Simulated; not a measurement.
# LiLaO2 (P2_1/c): V_La, q = −1, part 2 of 2

Wanted: the geometry of V_La at charge −1 in LiLaO2 (P2_1/c), and the states that it brings. We take a cell of 64 host atoms with 1 La taken out.

Plane-wave PAW DFT, PBEsol and r2SCAN; relaxation and single points of a defect supercell at fixed charge in a uniform background.

So far: The structure; Geometry, PBEsol.

**2. Geometry, PBEsol (continued)**

Level of this step: plane-wave PAW DFT, PBEsol; relaxation of all atoms of a defect supercell at fixed charge in a uniform background.

Relaxation path:

```
step  energy less that of the first step (eV)  largest force component (eV/Å)
   1                                   0.0000                          1.5543
   2                                  -2.0560                          0.8475
   3                                  -2.7144                          0.4018
   4                                  -2.9244                          0.2295
   5                                  -2.9883                          0.3041
   6                                  -3.0507                          0.1488
   7                                  -3.0859                          0.0597
   8                                  -3.0990                          0.0539
   9                                  -3.1112                          0.0846
  10                                  -3.1153                          0.0704
  11                                  -3.1315                          0.0526
  12                                  -3.1300                          0.0821
  13                                  -3.1394                          0.0414
  14                                  -3.1392                          0.0399
  15                                  -3.1414                          0.0129
```

Relaxation steps 12, 14 were tried and not accepted.

The atoms that moved most (Å, from the sites as typed, ahead of the random displacement, the mean shift of all atoms taken out):

```
atom      dx      dy      dz  length
 Li7   0.359  -0.964   0.014   1.029
Li12  -0.142  -0.083  -0.645   0.666
 Li5  -0.190   0.022  -0.499   0.534
 Li4   0.123   0.072   0.429   0.452
 O48  -0.093   0.037  -0.384   0.397
 Li1   0.293  -0.080  -0.227   0.380
 O33   0.235  -0.137  -0.071   0.281
 O62  -0.106   0.174   0.135   0.244
```

The largest force component ends at 0.0129 eV/Å, within the tolerance of 0.02 eV/Å. The energy fell by 3.14 eV, counted from the randomly displaced start.

The atoms nearest to the centre after the run:

```
atom  distance (Å)
 Li7         1.725
 O56         2.591
 O60         2.627
 Li1         2.636
 O45         2.643
 O39         2.676
 O40         2.685
 O33         2.765
```

**3. Single point**

The relaxed structure is kept and the sampling changed to a 2×2×2 shifted mesh. This run also reports how far each state near the gap is spread.

The sampling is now a 2×2×2 shifted mesh.

Input file qm1.point/input.yaml:

```yaml
crystal:
  checkpoint: "../qm1.relax_smeared.run"
  host: checkpoint
total_charge: -1
basis:
  ecutwfc: 420
  xc_grid: 2
hamiltonian:
  xc: pbesol
kpoints:
  mp_grid: { grid: [2, 2, 2], shift: [0.5, 0.5, 0.5] }
scf:
  occupations: { method: fermi_dirac, width: 0.01 }
  max_iter: 80
output:
  forces: true
  eigenvalues: true
  charged_corrections:
    epsilon: [4.5, 4.58, 4.51]
    static_epsilon: [[20.94, 0.0, 1.74], [0.0, 19.87, 0.0], [1.74, 0.0, 23.55]]
    defect_position: [0.313469, 0.497877, 0.614032]
  eigenstates: { localisation: true }
  populations: true
  band_densities: [{ bands: [v1, v1] }, { bands: [c1, c1] }]
  write_density: true
  write_potential: true
  volumetric_format: npy
checkpoint:
  read: "../qm1.relax_smeared.run"
  write: "../qm1.point.run"
  compress: false
  write_wavefunctions: false
  write_every: 100000
```

Launch:

```bash
> dft run input.yaml --threads 4 --pin off --max-ram 14131MiB --backend cpu --events-out ev --progress --plain --runs-dir out
```

Numbers of over 12 decimals in the logs are rounded to 6 here.

The program printed:

```text
[...]
crystal.checkpoint: the structure is that of <dir>, a `relax` run, at its step 15: its result, under pbesol at a charge of -1 e; 63 atoms read, 0 with a starting moment; crystal.structure_sha256 for this input is
La: projections on atomic orbitals take those of the free atom [Kr 4d10] 4f0 5s2 5p6 5d1 6s2, of charge +0.00 (hamiltonian.pseudopotentials.projection_atoms); the dataset's partial waves leave at most 1.9e-5 of an orbital's norm unspanned inside its sphere
[...]
Crystal: 63 atoms, lattice volume = 819.245 Å³
Basis set: ecut = 420 eV, 16015 PW (Γ), exchange–correlation on 150×128×150 points (8 copies of the dense FFT grid, shifted against one another)
Bands: 266, of which v1, the nominal top of the filled ones, is band 203 counted from 1 (202 counted from 0)
Symmetry: 1 space group operations
[...]
k-points: 4 of 8 (time reversal used)
[...]
Stability of the state it starts from, as read at its close in the unpolarized treatment: not read negative (Ritz values of 1 − χ₀K, real part plus size of imaginary part, from 1.2 to 1.4, by its mixing steps under no symmetry)
[...]
iter 1 solved again at ethr=2.03e-5 eV; its pass at ethr=3.10e-3 eV (dr2=8.25e-2 eV) is discarded
[...]
SCF iter  14: F=-113695.938009 eV  HF=-113695.938009 eV  |F-HF|=2.82e-8  |Δ(HF+E_count)|=   1.12e-8  Δρ=1.55e-6  dr2=3.12e-8  ethr=2.46e-11  ⟨swp⟩=22.8  Hψ=7930  notcnv=0
SCF 1 converged in 14 iterations: F = -113695.938009 eV  dr2 = 3.12e-8
[...]
SCF converged after 14 iterations
Free energy (F): -113695.938009 eV
[...]
Internal energy: -113695.923187 eV  (E = F + TS)
E sigma→0 (E₀):  -113695.930598 eV
Entropy (-TS):   -0.014822 eV (-0.235 meV/atom)
Fermi energy:    7.892911 eV
[...]
--- Forces (eV/Å), atoms counted from 1 ---
  atom   1  Li     0.00252244     0.01172106     0.00403904
  atom   2  Li     0.01317242    -0.00855260    -0.01520671
  [... 4 atoms left out ...]
  atom   7  Li    -0.01398912     0.00241161    -0.01246823
  [... 25 atoms left out ...]
  atom  33  O     -0.03265558     0.00631134     0.01583527
  [... 5 atoms left out ...]
  atom  39  O     -0.00714135    -0.02423967    -0.00708031
  atom  40  O     -0.01316727     0.01046105     0.02215438
  [... 4 atoms left out ...]
  atom  45  O      0.00334130     0.04291003     0.00305806
  [... 2 atoms left out ...]
  atom  48  O     -0.00041924     0.01380397     0.01297176
  [... 7 atoms left out ...]
  atom  56  O      0.01447783    -0.01163907    -0.00953851
  [... 3 atoms left out ...]
  atom  60  O      0.02577303     0.00808033    -0.04457609
  [... 3 atoms left out ...]
  max |Σ_I F_I| component: 5.22e-5 eV/Å
--- Charged-cell corrections in eV (Makov–Payne, q = -1.000 e, ε = [4.500, 4.580, 4.510] of the electrons, [[20.940, 0.000, 1.740], [0.000, 19.870, 0.000], [1.740, 0.000, 23.550]] with the ions) ---
[...]
F Makov-Payne    = n/a  (the rows are of the electrons' constant alone; dft place-levels tells what screens the charge)
[...]
--- Band table (eV) ---
[...]
[... further k-points left out ...]
--- Löwdin populations: 63 sites ---
  site symbol       q [e]
     0     Li      2.2576
     1     Li      2.2516
  [... 4 atoms left out ...]
     6     Li      2.2374
  [... 25 atoms left out ...]
    32      O      6.6920
  [... 5 atoms left out ...]
    38      O      6.7002
    39      O      6.6724
  [... 4 atoms left out ...]
    44      O      6.6874
  [... 2 atoms left out ...]
    47      O      6.8146
  [... 7 atoms left out ...]
    55      O      6.8497
  [... 3 atoms left out ...]
    59      O      6.7365
  [... 3 atoms left out ...]
  spilling = 0.004567 (of n_electrons = 406.000000)
--- Band densities, each state counted as filled ---
  window                                       electrons  max residual (eV)  cut levels
  bands: [v1, v1]                               2.000000             3.4e-9           0
  bands: [c1, c1]                               2.000000             4.1e-5           0
```

It took 94 s on 4 threads of Arm Neoverse V1, shared host; peak memory 4.1 GiB.

Under PBEsol at a 2×2×2 shifted mesh the largest force component on this structure is 0.06 eV/Å.

States next to the filling edge at the first k-point, on the run's own zero (eigenstates.tsv). The participation number counts the atoms that a state is spread over, of 63; bands count from 0.

```
spin  band  energy (eV)  occupation  participation  largest share on  share
both   197        7.678        2.00           31.4               O38   0.07
both   198        7.744        2.00           27.9               O48   0.10
both   199        7.769        2.00           30.8               O62   0.08
both   200        7.798        2.00           25.3               O60   0.10
both   201        7.823        2.00           23.3               O60   0.11
both   202        7.886        1.35           28.5               O45   0.09
both   203        7.929        0.05           30.0               O61   0.07
both   204       12.112        0.00           36.5              La17   0.06
both   205       12.164        0.00           33.3              La24   0.06
both   206       12.231        0.00           33.2              La26   0.07
both   207       12.279        0.00           30.5              La30   0.08
```

Löwdin populations of the atoms near the centre, and their excess over far atoms of the same element, which can also hold differences between inequivalent host sites (the log counts sites from 0):

```
atom  distance from the centre (Å)  electrons  excess
 Li7                          1.72      2.237  -0.024
 O56                          2.59      6.850   0.173
 O60                          2.63      6.736   0.060
 Li1                          2.64      2.258  -0.004
 O45                          2.64      6.687   0.011
 O39                          2.68      6.700   0.024
 O40                          2.68      6.672  -0.004
 O33                          2.77      6.692   0.016
```

Electrostatic potential energy in the ac plane at fractional y = 0.498, through the centre, with atoms of Li and La and O within 0.45 Å of it. With pseudopotentials it is smooth inside the atoms' cores, unlike the true potential.

Ten even steps from '0' (-32 eV) to '9' (14 eV), each cell a mean:
```
9998754357899999999999988899999
9987300016886589999999964699999
9974034017840169999999721699999
9862011058831489999999756999999
9874112589988987899999999999999
8887777899999744799999999999988
8999999999998434799999999998767
9865899999998768999999988998668
9524999999999999999999623899889
9768999999999999888998326999999
9999999999999998878999889999999
9999999999999999889988778899999
9999999999999999998863236899999
9999999999999999997400004799889
9999997469999999985016105884249
9999985479999999984001037861169
9999998899999999986322579986799
9999999999999888888778899988899
9999999999998768999899988656789
9999999989998678985469873101479
9999999536998889951169730320379
9999997338999999964688501411589
9999999889999999999998510015899
9999988888999999999998765578999
```
Columns run along a (11.0 Å; values clipped at the 3rd and 97th percentile), rows up along c (11.0 Å). Atoms in or near the plane, at fractional coordinates: Li at (0.45, 0.71), La at (0.82, 0.11), La at (0.19, 0.88), La at (0.69, 0.39), O at (0.63, 0.16), O at (0.38, 0.85), O at (0.87, 0.33), O at (0.78, 0.65), O at (0.74, 0.86).

Valence density in the ac plane at fractional y = 0.498, through the centre, with atoms of Li and La and O within 0.45 Å of it. It is the smooth field of the valence electrons, not physical close to the nuclei.

Values in e/Å³, 13 rows by 16 columns, each cell a mean:
```
0.0 0.1 0.7 1.2 0.8 0.2 0.7 0.5 0.1 0.0 0.0 0.3 1.0 0.5 0.1 0.0
0.1 0.6 1.6 1.5 0.9 1.0 3.6 1.2 0.1 0.0 0.1 1.0 2.6 0.6 0.1 0.1
0.1 0.5 1.1 0.8 0.2 0.5 0.8 0.4 0.2 0.0 0.1 0.3 0.4 0.1 0.1 0.1
0.2 0.5 0.4 0.1 0.0 0.0 0.2 2.1 0.3 0.1 0.1 0.1 0.2 0.2 0.1 0.2
0.9 2.2 0.5 0.0 0.0 0.0 0.0 0.1 0.1 0.1 0.1 1.1 2.0 0.4 0.1 0.1
0.5 0.5 0.1 0.0 0.0 0.0 0.0 0.1 0.1 0.1 0.2 1.1 1.0 0.2 0.0 0.1
0.1 0.0 0.0 0.0 0.1 0.0 0.0 0.0 0.1 0.1 0.3 0.7 0.5 0.1 0.1 0.1
0.1 0.0 0.1 0.7 0.7 0.2 0.0 0.1 0.1 0.4 1.4 1.6 1.0 0.4 1.4 0.8
0.1 0.1 0.4 1.6 0.8 0.1 0.1 0.1 0.1 0.7 1.5 1.3 0.5 1.0 2.8 0.8
0.1 0.1 0.1 0.2 0.1 0.1 0.1 0.1 0.1 0.3 0.5 0.2 0.1 0.4 0.4 0.1
0.1 0.0 0.1 0.3 0.7 0.3 0.1 0.2 0.2 1.5 1.3 0.3 0.7 1.3 0.9 0.2
0.1 0.0 0.2 1.2 1.8 0.3 0.1 0.1 0.5 2.3 1.1 0.6 1.5 1.5 1.0 0.1
0.0 0.0 0.2 0.5 0.4 0.1 0.1 0.1 0.2 0.2 0.1 0.4 1.1 0.9 0.2 0.0
```
Columns run along a (11.0 Å), rows up along c (11.0 Å). Atoms in or near the plane, at fractional coordinates: Li at (0.45, 0.71), La at (0.82, 0.11), La at (0.19, 0.88), La at (0.69, 0.39), O at (0.63, 0.16), O at (0.38, 0.85), O at (0.87, 0.33), O at (0.78, 0.65), O at (0.74, 0.86).

**4. Levels and charges at this geometry, r2SCAN**

r2SCAN on the same structure is run to see how far the result rests on the functional, though not on the errors that semilocal functionals share; the sampling changes too, to one point at (¼, ¼, ¼), so differences hold both changes. This run also reports how far each state near the gap is spread.

The sampling is now one point at (¼, ¼, ¼).

qm1.r2scan/input.yaml, as its differences from qm1.point/input.yaml of step 3:

```diff
@@ -5,8 +5,8 @@
 basis:
-  ecutwfc: 420
+  ecutwfc: 500
   xc_grid: 2
 hamiltonian:
-  xc: pbesol
+  xc: r2scan
 kpoints:
-  mp_grid: { grid: [2, 2, 2], shift: [0.5, 0.5, 0.5] }
+  mp_grid: { grid: [1, 1, 1], shift: [0.25, 0.25, 0.25] }
 scf:
@@ -27,5 +27,5 @@
   volumetric_format: npy
+  elf: true
 checkpoint:
-  read: "../qm1.relax_smeared.run"
-  write: "../qm1.point.run"
+  write: "../qm1.r2scan.run"
   compress: false
```

The program printed:

```text
[...]
Crystal: 63 atoms, lattice volume = 819.245 Å³
Basis set: ecut = 500 eV, 20857 PW (Γ), exchange–correlation on 162×144×162 points (8 copies of the dense FFT grid, shifted against one another)
Bands: 266, of which v1, the nominal top of the filled ones, is band 203 counted from 1 (202 counted from 0)
Symmetry: 1 space group operations
[...]
k-points: 1
[...]
SCF iter   1: F=—  HF=-115535.617804 eV  |F-HF|=—  |Δ(HF+E_count)|=         —  Δρ=1.27e-2  dr2=1.86e0  dr2_τ=1.85e0  ethr=1.77e-3  ⟨swp⟩=7.0  Hψ=1030  notcnv=0  defer=33
[...]
SCF iter  16: F=-115537.507157 eV  HF=-115537.507158 eV  |F-HF|=6.02e-8  |Δ(HF+E_count)|=   2.46e-8  Δρ=2.40e-6  dr2=6.82e-8  dr2_τ=2.14e-9  ethr=2.46e-11  ⟨swp⟩=22.0  Hψ=2536  notcnv=0
SCF 1 converged in 16 iterations: F = -115537.507157 eV  dr2 = 6.82e-8
[...]
SCF converged after 16 iterations
[...]
atom  56  O      0.12016923    -0.14178365     0.13360753
  [... 3 atoms left out ...]
  atom  60  O      0.11323204     0.08952927    -0.19141947
  [... 3 atoms left out ...]
  max |Σ_I F_I| component: 3.60e-3 eV/Å
[...]
--- Band table (eV) ---
[...]
--- Löwdin populations: 63 sites ---
  site symbol       q [e]
     0     Li      2.2457
     1     Li      2.2399
[...]
6     Li      2.2285
[...]
32      O      6.7526
[...]
38      O      6.7644
    39      O      6.7338
[...]
44      O      6.7504
  [... 2 atoms left out ...]
    47      O      6.8753
  [... 7 atoms left out ...]
    55      O      6.9082
  [... 3 atoms left out ...]
    59      O      6.7939
  [... 3 atoms left out ...]
  spilling = 0.004412 (of n_electrons = 406.000000)
--- Band densities, each state counted as filled ---
  window                                       electrons  max residual (eV)  cut levels
  bands: [v1, v1]                               2.000000            9.8e-10           0
  bands: [c1, c1]                               2.000000             5.1e-9           0
[key lines of the parts left out:]
Free energy (F): -115537.507157 eV
Fermi energy:    7.766850 eV
```

Wall time 48 s (4 threads); peak memory 2.1 GiB.

Under r2SCAN at one point at (¼, ¼, ¼) the largest force component on this structure is 0.19 eV/Å, so it isn't at rest in these settings.

Valence density in the ac plane at fractional y = 0.498, through the centre, with atoms of Li and La and O within 0.45 Å of it. It is the smooth field of the valence electrons, not physical close to the nuclei.

Values in e/Å³, 13 rows by 16 columns, each cell a mean:
```
0.0 0.1 0.7 1.2 0.8 0.2 0.7 0.6 0.1 0.0 0.0 0.3 1.0 0.5 0.1 0.0
0.1 0.6 1.5 1.5 0.9 1.0 3.6 1.2 0.1 0.0 0.1 1.1 2.6 0.6 0.1 0.1
0.1 0.5 1.1 0.8 0.2 0.5 0.8 0.4 0.1 0.0 0.1 0.4 0.4 0.1 0.0 0.1
0.2 0.5 0.4 0.1 0.0 0.0 0.2 2.1 0.3 0.1 0.0 0.1 0.2 0.2 0.1 0.2
0.9 2.2 0.5 0.0 0.0 0.0 0.0 0.1 0.1 0.1 0.1 1.1 2.0 0.4 0.1 0.1
0.5 0.5 0.1 0.0 0.0 0.0 0.0 0.1 0.1 0.1 0.2 1.1 1.0 0.2 0.0 0.1
0.1 0.0 0.0 0.0 0.1 0.0 0.0 0.0 0.1 0.1 0.3 0.7 0.4 0.1 0.1 0.1
0.1 0.0 0.1 0.7 0.8 0.2 0.0 0.1 0.1 0.4 1.4 1.5 1.0 0.4 1.4 0.8
0.1 0.1 0.4 1.6 0.9 0.1 0.0 0.1 0.1 0.7 1.5 1.3 0.5 1.0 2.9 0.8
0.1 0.1 0.1 0.2 0.1 0.1 0.1 0.1 0.1 0.3 0.5 0.2 0.1 0.4 0.4 0.1
0.1 0.0 0.1 0.3 0.7 0.3 0.1 0.2 0.2 1.5 1.4 0.3 0.7 1.3 0.9 0.2
0.1 0.0 0.2 1.2 1.8 0.3 0.1 0.1 0.5 2.4 1.1 0.5 1.5 1.5 1.0 0.1
0.0 0.0 0.2 0.5 0.4 0.1 0.1 0.1 0.2 0.2 0.1 0.4 1.1 0.8 0.2 0.0
```
Columns run along a (11.0 Å), rows up along c (11.0 Å). Atoms in or near the plane, at fractional coordinates: Li at (0.45, 0.71), La at (0.82, 0.11), La at (0.19, 0.88), La at (0.69, 0.39), O at (0.63, 0.16), O at (0.38, 0.85), O at (0.87, 0.33), O at (0.78, 0.65), O at (0.74, 0.86).

From the caveats of place-levels on the PBEsol run of this state at a 2×2×2 shifted mesh, each cut to its opening words:

- charge −1: it parts from the run at its places by a charge that spreads by about 3.2 Å along one vector (1.3 Å or more is wide), by its potential at epsilon [4.5, 4.58, [...]
- charge −1: its displacements don't fall off away from the defect: farther atoms stand 0.046 Å off the host's places

**5. Outcome**

* charge: −1
* total moment: none, the run has no spin polarisation
* energy gained in the first finished relaxation of this state as set up: 3.14 eV, from the randomly displaced start
* largest displacement from the ideal sites (PBEsol): 1.03 Å
* atoms nearest to the centre (PBEsol): Li 1.72, O 2.59, O 2.63, Li 2.64, O 2.64, O 2.68, O 2.68 Å
* states at the filling edge (PBEsol, 2×2×2 shifted mesh): filled in part
* states at the filling edge (r2SCAN, one point at (¼, ¼, ¼)): filled in part

What this shows: At charge −1 the cell relaxes by 3.14 eV from its start (a figure that depends in part on that start) in its first finished relaxation; after the last one (PBEsol) atoms stand up to 1.03 Å from the ideal sites. place-levels (PBEsol) holds charge −1 at 2 μB (lowest) and 0 μB (0.01 eV over the lowest), and puts (0/−1) at 0.00 eV (with band filling) and (−1/−2) at 0.08 eV above the valence top, with a gap of 3.74 eV. The energy fell by 3.141 eV from the randomly displaced start; against the sites as typed, Li7 ends farthest off, by 1.03 Å, once the mean shift is taken out. Under PBEsol at a 2×2×2 shifted mesh, some levels at the filling edge are filled in part, under a smearing of 0.01 eV. Under r2SCAN at one point at (¼, ¼, ¼), some levels at the filling edge are filled in part, under a smearing of 0.01 eV. Fixed occupations did not converge here, and a width of 0.01 eV did. What this leaves open (PBEsol results): PBEsol makes the gap too small and tends to spread out bound carriers; spin–orbit coupling, which can matter with heavy atoms, is left out.

[Logs are printed without paths, hosts, clocks, repeated set-up lines and the standing remarks that a program may print on its own settings, such as how far it seeks lower states.]

[Hosts, paths, dates, database ids (printed as entryN), source tags and the programs' standing remarks are cut or masked in the printed files.]

[A defect's name tells the site on which it was built; relaxed atoms can leave that site.]

[For some hosts the program warned that the k-mesh of the response run may be too coarse for force constants and the static dielectric constant; such warnings are not shown here.]
